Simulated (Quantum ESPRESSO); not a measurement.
# CrCl3: cost and accuracy of the plane-wave cutoff, part 2 of 3

Aim: see how far moments and order energies of CrCl3 move with the plane-wave cutoff, and what each rung costs.

Quantum ESPRESSO 7.5; LDA with U = 3.5 eV on Cr d (ortho-atomic projectors); plane waves with GBRV 1.5 LDA potentials, no spin-orbit coupling (settings of the first rung).

So far, largest spin moment in the atom's sphere (μB): step 2 (rung 1, start ferro ++) 2.88; step 3 (rung 1, start antiferro +-) 2.85; step 4 (rung 2, start ferro ++) 2.83.

## 5. Rung 2, start antiferro +-

pw.in

```
&CONTROL
  calculation = 'scf'
  prefix = 'pwscf'
  outdir = './tmp'
  pseudo_dir = './pseudo'
  disk_io = 'nowf'
  tprnfor = .true.
  tstress = .true.
/
&SYSTEM
  ibrav = 0
  celldm(1) = 8
  nat = 8
  ntyp = 3
  ecutwfc = 24
  ecutrho = 168
  nbnd = 47
  occupations = 'smearing'
  smearing = 'fd'
  degauss = 0.00734986
  nspin = 2
  starting_magnetization(1) = 0.2143
  starting_magnetization(2) = -0.2143
  starting_magnetization(3) = 0
/
&ELECTRONS
  conv_thr = 1.6d-08
  electron_maxstep = 150
  mixing_beta = 0.3
/
ATOMIC_SPECIES
Cr1    51.9961 cr_lda_v1.5.uspp.F.UPF
Cr2    51.9961 cr_lda_v1.5.uspp.F.UPF
Cl     35.4500 cl_lda_v1.4.uspp.F.UPF
CELL_PARAMETERS alat
   0.7081878643461    0.4088724541223    1.4082561263661
  -0.7081878643461    0.4088724541223    1.4082561263661
   0.0000000000000   -0.8177449082446    1.4082561263661
ATOMIC_POSITIONS crystal
Cr1     0.3334694100    0.3334694100    0.3334694100
Cr2     0.6665305900    0.6665305900    0.6665305900
Cl      0.7189922000    0.0743753200    0.4306540800
Cl      0.9256246800    0.5693459200    0.2810078000
Cl      0.0743753200    0.4306540800    0.7189922000
Cl      0.5693459200    0.2810078000    0.9256246800
Cl      0.2810078000    0.9256246800    0.5693459200
Cl      0.4306540800    0.7189922000    0.0743753200
K_POINTS automatic
4 4 4 0 0 0
HUBBARD {ortho-atomic}
U Cr1-3d 3.5000
U Cr2-3d 3.5000
```

Command:

```console
OMP_NUM_THREADS=1 mpirun -n 4 pw.x -nk 4 -in pw.in > pw.out
```

What it wrote:

```text
     [... lines left out ...]
Program PWSCF v.7.5 starts
     [... lines left out ...]
     number of atoms/cell      =            8
     [... lines left out ...]
     number of electrons       =        70.00
     number of Kohn-Sham states=           47
     kinetic-energy cutoff     =      24.0000  Ry
     charge density cutoff     =     168.0000  Ry
     scf convergence threshold =      1.6E-08
     [... lines left out ...]
      3 Sym. Ops. (no inversion) found
     [... lines left out ...]
     number of k points=    14  Fermi-Dirac smearing, width (Ry)=  0.0073
     [... lines left out ...]
     iteration # 13     ecut=    24.00 Ry     beta= 0.30
     [... lines left out ...]
     Magnetic moment per site  (integrated on atomic sphere of radius R)
     atom   1 (R=0.229)  charge= 11.7164  magn=  2.8038
     atom   2 (R=0.229)  charge= 11.7164  magn= -2.8039
     atom   3 (R=0.229)  charge=  5.0875  magn=  0.0001
     atom   4 (R=0.229)  charge=  5.0875  magn= -0.0001
     atom   5 (R=0.229)  charge=  5.0875  magn=  0.0001
     atom   6 (R=0.229)  charge=  5.0875  magn= -0.0001
     atom   7 (R=0.229)  charge=  5.0875  magn= -0.0001
     atom   8 (R=0.229)  charge=  5.0875  magn=  0.0001
     [... lines left out ...]
     Tr[ns(  1)] (up, down, total) =   3.73674  0.56335  4.30008
     [... lines left out ...]
     Tr[ns(  2)] (up, down, total) =   0.56337  3.73678  4.30015
     [... lines left out ...]
     the Fermi energy is     3.8476 ev
!    total energy              =    -550.89783033 Ry
     estimated scf accuracy    <       0.00000002 Ry
     smearing contrib. (-TS)   =      -0.00000138 Ry
     [... lines left out ...]
     total magnetization       =    -0.00 Bohr mag/cell
     absolute magnetization    =     6.86 Bohr mag/cell
     convergence has been achieved in  13 iterations
     [... lines left out ...]
     Total force =     0.017185     Total SCF correction =     0.000247
     [... lines left out ...]
          total   stress  (Ry/bohr**3)                   (kbar)     P=     -125.25
     [... lines left out ...]
```

Run time: 49 s. Hardware: 4 MPI ranks of Arm Neoverse V1, shared host; peak memory 0.55 GiB.

Read from the output:

| Property | Result |
| --- | --- |
| magnetization | 0 μB |
| final state | antiferromagnetic |
| largest moment | 2.804 μB |

## 6. Rung 3, start ferro ++

pw.in, as its differences from that of step 5:

```diff
@@ -13,6 +13,6 @@
   nat = 8
-  ntyp = 3
-  ecutwfc = 24
-  ecutrho = 168
-  nbnd = 47
+  ntyp = 2
+  ecutwfc = 32
+  ecutrho = 224
+  nbnd = 50
   occupations = 'smearing'
@@ -22,4 +22,3 @@
   starting_magnetization(1) = 0.2143
-  starting_magnetization(2) = -0.2143
-  starting_magnetization(3) = 0
+  starting_magnetization(2) = 0
 /
@@ -31,4 +30,3 @@
 ATOMIC_SPECIES
-Cr1    51.9961 cr_lda_v1.5.uspp.F.UPF
-Cr2    51.9961 cr_lda_v1.5.uspp.F.UPF
+Cr     51.9961 cr_lda_v1.5.uspp.F.UPF
 Cl     35.4500 cl_lda_v1.4.uspp.F.UPF
@@ -39,4 +37,4 @@
 ATOMIC_POSITIONS crystal
-Cr1     0.3334694100    0.3334694100    0.3334694100
-Cr2     0.6665305900    0.6665305900    0.6665305900
+Cr      0.3334694100    0.3334694100    0.3334694100
+Cr      0.6665305900    0.6665305900    0.6665305900
 Cl      0.7189922000    0.0743753200    0.4306540800
@@ -50,3 +48,2 @@
 HUBBARD {ortho-atomic}
-U Cr1-3d 3.5000
-U Cr2-3d 3.5000
+U Cr-3d 3.5000
```

What it wrote:

```text
     [... lines left out ...]
Program PWSCF v.7.5 starts
     [... lines left out ...]
     number of atoms/cell      =            8
     [... lines left out ...]
     number of electrons       =        70.00
     number of Kohn-Sham states=           50
     kinetic-energy cutoff     =      32.0000  Ry
     charge density cutoff     =     224.0000  Ry
     scf convergence threshold =      1.6E-08
     [... lines left out ...]
      6 Sym. Ops., with inversion, found
     [... lines left out ...]
     number of k points=    14  Fermi-Dirac smearing, width (Ry)=  0.0073
     [... lines left out ...]
     iteration # 12     ecut=    32.00 Ry     beta= 0.30
     [... lines left out ...]
     Magnetic moment per site  (integrated on atomic sphere of radius R)
     atom   1 (R=0.229)  charge= 11.7082  magn=  2.8238
     atom   2 (R=0.229)  charge= 11.7082  magn=  2.8238
     atom   3 (R=0.229)  charge=  5.0863  magn= -0.0551
     atom   4 (R=0.229)  charge=  5.0863  magn= -0.0551
     atom   5 (R=0.229)  charge=  5.0863  magn= -0.0551
     atom   6 (R=0.229)  charge=  5.0863  magn= -0.0551
     atom   7 (R=0.229)  charge=  5.0863  magn= -0.0551
     atom   8 (R=0.229)  charge=  5.0863  magn= -0.0551
     [... lines left out ...]
     Tr[ns(  1)] (up, down, total) =   3.74064  0.54803  4.28867
     [... lines left out ...]
     Tr[ns(  2)] (up, down, total) =   3.74064  0.54803  4.28867
     [... lines left out ...]
     the Fermi energy is     3.9089 ev
!    total energy              =    -551.03180538 Ry
     estimated scf accuracy    <       0.00000001 Ry
     smearing contrib. (-TS)   =      -0.00000173 Ry
     [... lines left out ...]
     total magnetization       =     6.00 Bohr mag/cell
     absolute magnetization    =     6.99 Bohr mag/cell
     convergence has been achieved in  12 iterations
     [... lines left out ...]
     Total force =     0.019601     Total SCF correction =     0.000088
     [... lines left out ...]
          total   stress  (Ry/bohr**3)                   (kbar)     P=      -28.31
     [... lines left out ...]
```

Wall time 65 s (4 MPI ranks); peak memory 0.71 GiB; 4.3 min of CPU time.

This step gave:

```
magnetization  : 6 μB
final state    : ferromagnetic
largest moment : 2.824 μB
```

## 7. Rung 3, start antiferro +-

pw.in, as its differences from that of step 6:

```diff
@@ -13,6 +13,6 @@
   nat = 8
-  ntyp = 2
+  ntyp = 3
   ecutwfc = 32
   ecutrho = 224
-  nbnd = 50
+  nbnd = 47
   occupations = 'smearing'
@@ -22,3 +22,4 @@
   starting_magnetization(1) = 0.2143
-  starting_magnetization(2) = 0
+  starting_magnetization(2) = -0.2143
+  starting_magnetization(3) = 0
 /
@@ -30,3 +31,4 @@
 ATOMIC_SPECIES
-Cr     51.9961 cr_lda_v1.5.uspp.F.UPF
+Cr1    51.9961 cr_lda_v1.5.uspp.F.UPF
+Cr2    51.9961 cr_lda_v1.5.uspp.F.UPF
 Cl     35.4500 cl_lda_v1.4.uspp.F.UPF
@@ -37,4 +39,4 @@
 ATOMIC_POSITIONS crystal
-Cr      0.3334694100    0.3334694100    0.3334694100
-Cr      0.6665305900    0.6665305900    0.6665305900
+Cr1     0.3334694100    0.3334694100    0.3334694100
+Cr2     0.6665305900    0.6665305900    0.6665305900
 Cl      0.7189922000    0.0743753200    0.4306540800
@@ -48,2 +50,3 @@
 HUBBARD {ortho-atomic}
-U Cr-3d 3.5000
+U Cr1-3d 3.5000
+U Cr2-3d 3.5000
```

What it wrote:

```text
     [... lines left out ...]
Program PWSCF v.7.5 starts
     [... lines left out ...]
     number of atoms/cell      =            8
     [... lines left out ...]
     number of electrons       =        70.00
     number of Kohn-Sham states=           47
     kinetic-energy cutoff     =      32.0000  Ry
     charge density cutoff     =     224.0000  Ry
     scf convergence threshold =      1.6E-08
     [... lines left out ...]
      3 Sym. Ops. (no inversion) found
     [... lines left out ...]
     number of k points=    14  Fermi-Dirac smearing, width (Ry)=  0.0073
     [... lines left out ...]
     iteration # 14     ecut=    32.00 Ry     beta= 0.30
     [... lines left out ...]
     Magnetic moment per site  (integrated on atomic sphere of radius R)
     atom   1 (R=0.229)  charge= 11.7066  magn=  2.7938
     atom   2 (R=0.229)  charge= 11.7066  magn= -2.7938
     atom   3 (R=0.229)  charge=  5.0866  magn=  0.0001
     atom   4 (R=0.229)  charge=  5.0866  magn= -0.0001
     atom   5 (R=0.229)  charge=  5.0866  magn=  0.0001
     atom   6 (R=0.229)  charge=  5.0866  magn= -0.0001
     atom   7 (R=0.229)  charge=  5.0866  magn= -0.0001
     atom   8 (R=0.229)  charge=  5.0866  magn=  0.0001
     [... lines left out ...]
     Tr[ns(  1)] (up, down, total) =   3.72646  0.56136  4.28781
     [... lines left out ...]
     Tr[ns(  2)] (up, down, total) =   0.56135  3.72646  4.28781
     [... lines left out ...]
     the Fermi energy is     3.8722 ev
!    total energy              =    -551.02887629 Ry
     estimated scf accuracy    <          1.3E-09 Ry
     smearing contrib. (-TS)   =      -0.00000123 Ry
     [... lines left out ...]
     total magnetization       =     0.00 Bohr mag/cell
     absolute magnetization    =     6.85 Bohr mag/cell
     convergence has been achieved in  14 iterations
     [... lines left out ...]
     Total force =     0.018449     Total SCF correction =     0.000053
     [... lines left out ...]
          total   stress  (Ry/bohr**3)                   (kbar)     P=      -28.69
     [... lines left out ...]
```

Run time: 71 s. Hardware: 4 MPI ranks; peak memory 0.73 GiB.

Numbers from this step:

| Item | Value |
| --- | --- |
| magnetization | 0 μB |
| final state | antiferromagnetic |
| largest moment | 2.794 μB |

## 8. Rung 4, start ferro ++

pw.in, as its differences from that of step 7:

```diff
@@ -13,6 +13,6 @@
   nat = 8
-  ntyp = 3
-  ecutwfc = 32
-  ecutrho = 224
-  nbnd = 47
+  ntyp = 2
+  ecutwfc = 40
+  ecutrho = 280
+  nbnd = 50
   occupations = 'smearing'
@@ -22,4 +22,3 @@
   starting_magnetization(1) = 0.2143
-  starting_magnetization(2) = -0.2143
-  starting_magnetization(3) = 0
+  starting_magnetization(2) = 0
 /
@@ -31,4 +30,3 @@
 ATOMIC_SPECIES
-Cr1    51.9961 cr_lda_v1.5.uspp.F.UPF
-Cr2    51.9961 cr_lda_v1.5.uspp.F.UPF
+Cr     51.9961 cr_lda_v1.5.uspp.F.UPF
 Cl     35.4500 cl_lda_v1.4.uspp.F.UPF
@@ -39,4 +37,4 @@
 ATOMIC_POSITIONS crystal
-Cr1     0.3334694100    0.3334694100    0.3334694100
-Cr2     0.6665305900    0.6665305900    0.6665305900
+Cr      0.3334694100    0.3334694100    0.3334694100
+Cr      0.6665305900    0.6665305900    0.6665305900
 Cl      0.7189922000    0.0743753200    0.4306540800
@@ -50,3 +48,2 @@
 HUBBARD {ortho-atomic}
-U Cr1-3d 3.5000
-U Cr2-3d 3.5000
+U Cr-3d 3.5000
```

What it wrote:

```text
     [... lines left out ...]
Program PWSCF v.7.5 starts
     [... lines left out ...]
     number of atoms/cell      =            8
     [... lines left out ...]
     number of electrons       =        70.00
     number of Kohn-Sham states=           50
     kinetic-energy cutoff     =      40.0000  Ry
     charge density cutoff     =     280.0000  Ry
     scf convergence threshold =      1.6E-08
     [... lines left out ...]
      6 Sym. Ops., with inversion, found
     [... lines left out ...]
     number of k points=    14  Fermi-Dirac smearing, width (Ry)=  0.0073
     [... lines left out ...]
     iteration # 12     ecut=    40.00 Ry     beta= 0.30
     [... lines left out ...]
     Magnetic moment per site  (integrated on atomic sphere of radius R)
     atom   1 (R=0.229)  charge= 11.7081  magn=  2.8235
     atom   2 (R=0.229)  charge= 11.7081  magn=  2.8235
     atom   3 (R=0.229)  charge=  5.0860  magn= -0.0550
     atom   4 (R=0.229)  charge=  5.0860  magn= -0.0550
     atom   5 (R=0.229)  charge=  5.0860  magn= -0.0550
     atom   6 (R=0.229)  charge=  5.0860  magn= -0.0550
     atom   7 (R=0.229)  charge=  5.0860  magn= -0.0550
     atom   8 (R=0.229)  charge=  5.0860  magn= -0.0550
     [... lines left out ...]
     Tr[ns(  1)] (up, down, total) =   3.74016  0.54805  4.28821
     [... lines left out ...]
     Tr[ns(  2)] (up, down, total) =   3.74016  0.54805  4.28821
     [... lines left out ...]
     the Fermi energy is     3.9102 ev
!    total energy              =    -551.03524713 Ry
     estimated scf accuracy    <       0.00000002 Ry
     smearing contrib. (-TS)   =      -0.00000172 Ry
     [... lines left out ...]
     total magnetization       =     6.00 Bohr mag/cell
     absolute magnetization    =     6.99 Bohr mag/cell
     convergence has been achieved in  12 iterations
     [... lines left out ...]
     Total force =     0.019680     Total SCF correction =     0.000170
     [... lines left out ...]
          total   stress  (Ry/bohr**3)                   (kbar)     P=      -23.84
     [... lines left out ...]
```

It took 1.8 min on 4 MPI ranks; peak memory 0.94 GiB.

Read from the output:

```
magnetization  : 6 μB
final state    : ferromagnetic
largest moment : 2.823 μB
```

## 9. Rung 4, start antiferro +-

pw.in, as its differences from that of step 8:

```diff
@@ -13,6 +13,6 @@
   nat = 8
-  ntyp = 2
+  ntyp = 3
   ecutwfc = 40
   ecutrho = 280
-  nbnd = 50
+  nbnd = 47
   occupations = 'smearing'
@@ -22,3 +22,4 @@
   starting_magnetization(1) = 0.2143
-  starting_magnetization(2) = 0
+  starting_magnetization(2) = -0.2143
+  starting_magnetization(3) = 0
 /
@@ -30,3 +31,4 @@
 ATOMIC_SPECIES
-Cr     51.9961 cr_lda_v1.5.uspp.F.UPF
+Cr1    51.9961 cr_lda_v1.5.uspp.F.UPF
+Cr2    51.9961 cr_lda_v1.5.uspp.F.UPF
 Cl     35.4500 cl_lda_v1.4.uspp.F.UPF
@@ -37,4 +39,4 @@
 ATOMIC_POSITIONS crystal
-Cr      0.3334694100    0.3334694100    0.3334694100
-Cr      0.6665305900    0.6665305900    0.6665305900
+Cr1     0.3334694100    0.3334694100    0.3334694100
+Cr2     0.6665305900    0.6665305900    0.6665305900
 Cl      0.7189922000    0.0743753200    0.4306540800
@@ -48,2 +50,3 @@
 HUBBARD {ortho-atomic}
-U Cr-3d 3.5000
+U Cr1-3d 3.5000
+U Cr2-3d 3.5000
```

What it wrote:

```text
     [... lines left out ...]
Program PWSCF v.7.5 starts
     [... lines left out ...]
     number of atoms/cell      =            8
     [... lines left out ...]
     number of electrons       =        70.00
     number of Kohn-Sham states=           47
     kinetic-energy cutoff     =      40.0000  Ry
     charge density cutoff     =     280.0000  Ry
     scf convergence threshold =      1.6E-08
     [... lines left out ...]
      3 Sym. Ops. (no inversion) found
     [... lines left out ...]
     number of k points=    14  Fermi-Dirac smearing, width (Ry)=  0.0073
     [... lines left out ...]
     iteration # 13     ecut=    40.00 Ry     beta= 0.30
     [... lines left out ...]
     Magnetic moment per site  (integrated on atomic sphere of radius R)
     atom   1 (R=0.229)  charge= 11.7067  magn=  2.7936
     atom   2 (R=0.229)  charge= 11.7067  magn= -2.7936
     atom   3 (R=0.229)  charge=  5.0862  magn=  0.0001
     atom   4 (R=0.229)  charge=  5.0862  magn= -0.0001
     atom   5 (R=0.229)  charge=  5.0862  magn=  0.0001
     atom   6 (R=0.229)  charge=  5.0862  magn= -0.0001
     atom   7 (R=0.229)  charge=  5.0862  magn= -0.0001
     atom   8 (R=0.229)  charge=  5.0862  magn=  0.0001
     [... lines left out ...]
     Tr[ns(  1)] (up, down, total) =   3.72608  0.56133  4.28741
     [... lines left out ...]
     Tr[ns(  2)] (up, down, total) =   0.56132  3.72607  4.28740
     [... lines left out ...]
     the Fermi energy is     3.8732 ev
!    total energy              =    -551.03232099 Ry
     estimated scf accuracy    <       0.00000001 Ry
     smearing contrib. (-TS)   =      -0.00000122 Ry
     [... lines left out ...]
     total magnetization       =     0.00 Bohr mag/cell
     absolute magnetization    =     6.85 Bohr mag/cell
     convergence has been achieved in  13 iterations
     [... lines left out ...]
     Total force =     0.018534     Total SCF correction =     0.000193
     [... lines left out ...]
          total   stress  (Ry/bohr**3)                   (kbar)     P=      -24.07
     [... lines left out ...]
```

Run time: 1.8 min. Hardware: 4 MPI ranks; peak memory 0.95 GiB.

This step gave:

```yaml
magnetization: 0 μB
final_state: antiferromagnetic
largest_moment: 2.794 μB
```

[end of part 2 of 3]

[Logs and program files are shortened in this print: banners, set-up blocks, solver, clock and traceback lines can be left out without a mark of their own.]

[Logs are printed without paths, hosts, clocks, repeated set-up lines and the standing remarks that a program may print on its own settings, such as how far it seeks lower states.]

[Hosts, paths, dates, database ids (printed as entryN), source tags and the programs' standing remarks are cut or masked in the printed files.]

[Where a cell is said to come from a database of computed structures, the database is the Materials Project.]
